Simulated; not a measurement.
# Where Se_Cd puts its levels in the gap of CdSe (P6_3mc), part 2 of 2

Aim: at which Fermi levels does Se_Cd in CdSe (P6_3mc) change its charge? The model is a cell of 72 host atoms with 1 Cd taken out and 1 Se put in.

Place-levels on r2SCAN runs: charge-transition levels and formation energies with image-charge correction and potential alignment at the atomic sites; PAW set soft_1.

So far. Step 3 (Levels against the band edges, r2SCAN): Under r2SCAN the gap is 1.10 eV, (+2/+1) -0.01 (outside the gap), (+1/0) 0.22, (0/−1) 1.40 (outside the gap), (−1/−2) 1.34 (outside the gap) eV.

**4. The same at the relaxations' own k-points**

The relaxations' own energies give the levels at their sampling, for comparison.

levels.relax_mesh.yaml

```yaml
host:
  run: host.relax.run
states: [qm2.relax.run, qm1_M1.relax.run, q0.relax.run, qp1_M1.relax.run, qp2.relax.run]
chemical_potentials:
  Cd:
    energy: -8268.253598
    dataset: "<sha256 of the dataset>"
  Se:
    energy: -5478.140172
    dataset: "<sha256 of the dataset>"
```

Run with:

```console
$ dft place-levels levels.relax_mesh.yaml -- --threads 32 --pin off --max-ram 56524MiB --backend cuda --max-vram 78GiB
```

Output:

```text
(+2/+1) 0.011 eV above the valence edge, 1.091 eV under the conduction edge
(+1/0) 0.230 eV above the valence edge, 0.873 eV under the conduction edge
(0/-1) 1.379 eV above the valence edge, in the conduction band
(-1/-2) 1.390 eV above the valence edge, in the conduction band
formation energy of charge +2: +2.846 eV with the Fermi level at the valence edge
formation energy of charge +1: +2.856 eV with the Fermi level at the valence edge
formation energy of charge 0: +3.086 eV with the Fermi level at the valence edge
formation energy of charge -1: +4.465 eV with the Fermi level at the valence edge
formation energy of charge -2: +5.855 eV with the Fermi level at the valence edge
  edges by r2scan, gap 1.102 eV; the host is sampled to repeats of 19.24 Å
[... the lines on each state left out ...]
```

Run time: 0.16 s. Hardware: 32 threads of Arm Neoverse V2, shared host.

Levels between neighbouring charges, in eV above the valence top:

```
                        gap (eV)  (+2/+1)  (+1/0)  (0/−1)  (−1/−2)
one point at (¼, ¼, ¼)      1.10     0.01    0.23    1.38     1.39
  a 2×2×2 shifted mesh      1.10    -0.01    0.22    1.40     1.34
```

Going from one point at (¼, ¼, ¼) to a 2×2×2 shifted mesh moves the levels that carry no band-filling term by up to 0.05 eV and formation energies against the elements by up to 0.09 eV.

**5. place-levels, PBEsol**

PBEsol on the same structure is run to see how far the result rests on the functional, though not on the errors that semilocal functionals share; the sampling changes too, to one point at (¼, ¼, ¼), so differences hold both changes.

qm2.pbesol/input.yaml

```yaml
crystal:
  checkpoint: "../qm2.relax.run"
  host: checkpoint
total_charge: -2
basis:
  ecutwfc: 420
  xc_grid: 2
hamiltonian:
  xc: pbesol
  pseudopotentials: { kind: paw, paw: { folder: soft_1 }, xc_functional: pbe }
kpoints:
  mp_grid: { grid: [1, 1, 1], shift: [0.25, 0.25, 0.25] }
scf:
  occupations: { method: fermi_dirac, width: 0.01 }
  max_iter: 100
output:
  forces: true
  eigenvalues: true
  charged_corrections:
    epsilon: [8.02, 8.02, 8.09]
    static_epsilon: [11.43, 11.43, 12.09]
    defect_position: [0.444444, 0.555556, 0.500029]
  eigenstates: { localisation: true }
  populations: true
  band_densities: [{ bands: [v1, v1] }, { bands: [c1, c1] }]
  write_density: true
  write_potential: true
  volumetric_format: npy
  elf: true
checkpoint:
  write: "../qm2.pbesol.run"
  compress: false
  write_wavefunctions: false
  write_every: 100000
```

The job ended after 4.4 s (1 × NVIDIA GB200 with 32 threads; peak memory 2 GiB; 30 s of CPU time).

levels.pbesol.yaml

```yaml
host:
  run: host.pbesol.run
states: [qm2.pbesol.run, qm1_M1.pbesol.run, q0.pbesol.run, qp1_M1.pbesol.run, qp2.pbesol.run]
geometry_from:
  qm2.pbesol.run: qm2.relax.run
  qm1_M1.pbesol.run: qm1_M1.relax.run
  q0.pbesol.run: q0.relax.run
  qp1_M1.pbesol.run: qp1_M1.relax.run
  qp2.pbesol.run: qp2.relax.run
  host.pbesol.run: host.relax.run
chemical_potentials:
  Cd:
    energy: -8184.132561
    dataset: "<sha256 of the dataset>"
  Se:
    energy: -5424.216155
    dataset: "<sha256 of the dataset>"
```

Run with:

```console
$ dft place-levels levels.pbesol.yaml -- --threads 32 --pin off --max-ram 56524MiB --backend cuda --max-vram 78GiB
```

Output:

```text
(+2/+1) 0.011 eV above the valence edge, 0.478 eV under the conduction edge
(+1/0) 0.162 eV above the valence edge, 0.327 eV under the conduction edge
(0/-1) 1.123 eV above the valence edge (+1.324 eV without the band-filling correction), in the conduction band; not on the lower envelope
[...]
formation energy of charge +2: +2.397 eV with the Fermi level at the valence edge
formation energy of charge +1: +2.408 eV with the Fermi level at the valence edge
formation energy of charge 0: +2.570 eV with the Fermi level at the valence edge
formation energy of charge -1: +3.693 eV with the Fermi level at the valence edge
formation energy of charge -2: +4.471 eV with the Fermi level at the valence edge
  edges by pbesol, gap 0.489 eV; the host is sampled to repeats of 19.24 Å
[... the lines on each state left out ...]
```

It took 0.29 s on 32 threads.

Under PBEsol the gap is 0.49 eV, (+2/+1) 0.01, (+1/0) 0.16, (0/−1) 1.12 (outside the gap) (with band filling), (−1/−2) 0.78 (outside the gap) (with band filling) eV.

**6. The ladder**

Levels between neighbouring charges, in eV above each run's own valence top:

```
                                        gap (eV)  (+2/+1)  (+1/0)  (0/−1)  (−1/−2)  GPU time a state at this stage (restarts are quicker than cold starts)
            r2SCAN, 2×2×2 shifted mesh      1.10    -0.01    0.22    1.40     1.34                                                                    18 s
PBEsol on r2SCAN structures, (¼, ¼, ¼)      0.49     0.01    0.16    1.12     0.78                                                                   6.2 s
```

**7. What came out**

| Item | Value |
| --- | --- |
| gap of the host | 1.10 eV (r2SCAN) |
| level (plus 2/plus 1) | 0.01 eV below the valence top |
| level (plus 1/0) | 0.22 eV above the valence top |
| level (0/minus 1) | 1.40 eV above the valence top, past the conduction bottom, not a change between lowest states |
| level (minus 1/minus 2) | 1.34 eV above the valence top, past the conduction bottom, not a change between lowest states |
| lowest of the charges placed, just above the valence top (0.02 eV) | +1 |
| lowest of the charges placed, just below the conduction bottom (0.02 eV) | 0 |
| lowest formation energy at mid-gap of the charges run, Cd-rich | 4.55 eV |
| lowest formation energy at mid-gap of the charges run, Se-rich | 1.51 eV |

What this shows: Of the charges placed (−2, −1, 0, +1 and +2), the lowest changes at 0.22 eV (+1/0) above the valence top, in a gap of 1.10 eV. (+2/+1) lies 0.01 eV from a band edge, less than the doubt on such levels. States placed: +2 at 0 μB; +1 at 1 μB; 0 at 0 μB; −1 at 1 μB; −2 at 0 μB. Other spin states or structures, where not listed, weren't placed. At charge −2, −1 and 0 the atom put in ends up to 1.8 Å from its starting place, so the name tells the start alone and the levels can join different sites. Going from one point at (¼, ¼, ¼) to a 2×2×2 shifted mesh moves the levels that carry no band-filling term by up to 0.05 eV and formation energies against the elements by up to 0.09 eV. What this leaves open: r2SCAN makes the gap too small and tends to spread out bound carriers; spin–orbit coupling, which can matter with heavy atoms, is left out.

[Logs are printed without paths, hosts, clocks, repeated set-up lines and the standing remarks that a program may print on its own settings, such as how far it seeks lower states.]

[Hosts, paths, dates, database ids (printed as entryN), source tags and the programs' standing remarks are cut or masked in the printed files.]

[Where a table of states has a column of steps, it counts the stored structures, which are thinned; the runs took as many ionic steps or more.]

[A defect's name tells the site on which it was built; relaxed atoms can leave that site.]

[For some hosts the program warned that the k-mesh of the response run may be too coarse for force constants and the static dielectric constant; such warnings are not shown here.]
